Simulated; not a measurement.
Entries from a set of simulations; values are calculated unless marked as measured.

### Polarisability and absorbance of two-dimensional VSF2 (model structure)

The cell holds 4 atoms: 1 V, 1 S and 2 F. Cell: a = 2.899 Å, b = 4.934 Å, c = 17.610 Å, α = 90.0°, β = 90.0°, γ = 90.0°. All O replaced by S in a single layer of VOF2. Vacuum lies along c.

```yaml
method: DFT, PBE+U, plane-wave PAW, default files, scalar-relativistic, independent-particle optical response without local fields (and 2 further levels or steps)
program: unnamed code
settings_of_one_run: response mesh 22×14×1, line width 0.15 eV, carrier damping 0.1 eV, cutoff 420 eV, Fermi-Dirac occupations, smearing width 0.05 eV, geometry relaxed, collinear spin, starting moments 2 0 0 0 μB
cost: 3 runs, 12 min in all on 4 threads of Intel Xeon Platinum 8488C (Sapphire Rapids), shared host (the runs of this entry)
notes: In doubt: warnings of the run leave room for a lower electronic state (in some of the runs), so energies may not be the lowest and differences between runs may mislead. The run is spin-polarised, with a total moment of 1.82 μB a cell (absolute 2.23). Values taken over the cell’s volume include its vacuum. The program’s warnings: filled band counts differ across k points, negative dielectric reading and optics band completion. The Fermi-Dirac width of 0.05 eV acts as an electron temperature of 580 K in the carriers’ term. The carriers’ damping of 0.1 eV is typed, not computed; it shapes the response at the lowest energies. The magnetic state comes from one start and need not be the lowest.
gap_on_the_path: 0 eV
strongest_absorbance_peak: 8.65 eV
peak_absorbance: 11.9 %
```

At this level (PBE+U, independent particles) the VSF2 sheet is metallic or nearly so and absorbs 0.7 % of green light at normal incidence (E ∥ x). In the base run the highest peak of the absorbance, the carriers’ rise at the lowest energies apart, is 11.9 % of normally incident light, at 8.65 eV (E ∥ x, up to 10 eV).

[Logs are printed without paths, hosts, clocks, repeated set-up lines and the standing remarks that a program may print on its own settings, such as how far it seeks lower states.]

[Hosts, paths, dates, database ids (printed as entryN), source tags and the programs' standing remarks are cut or masked in the printed files.]
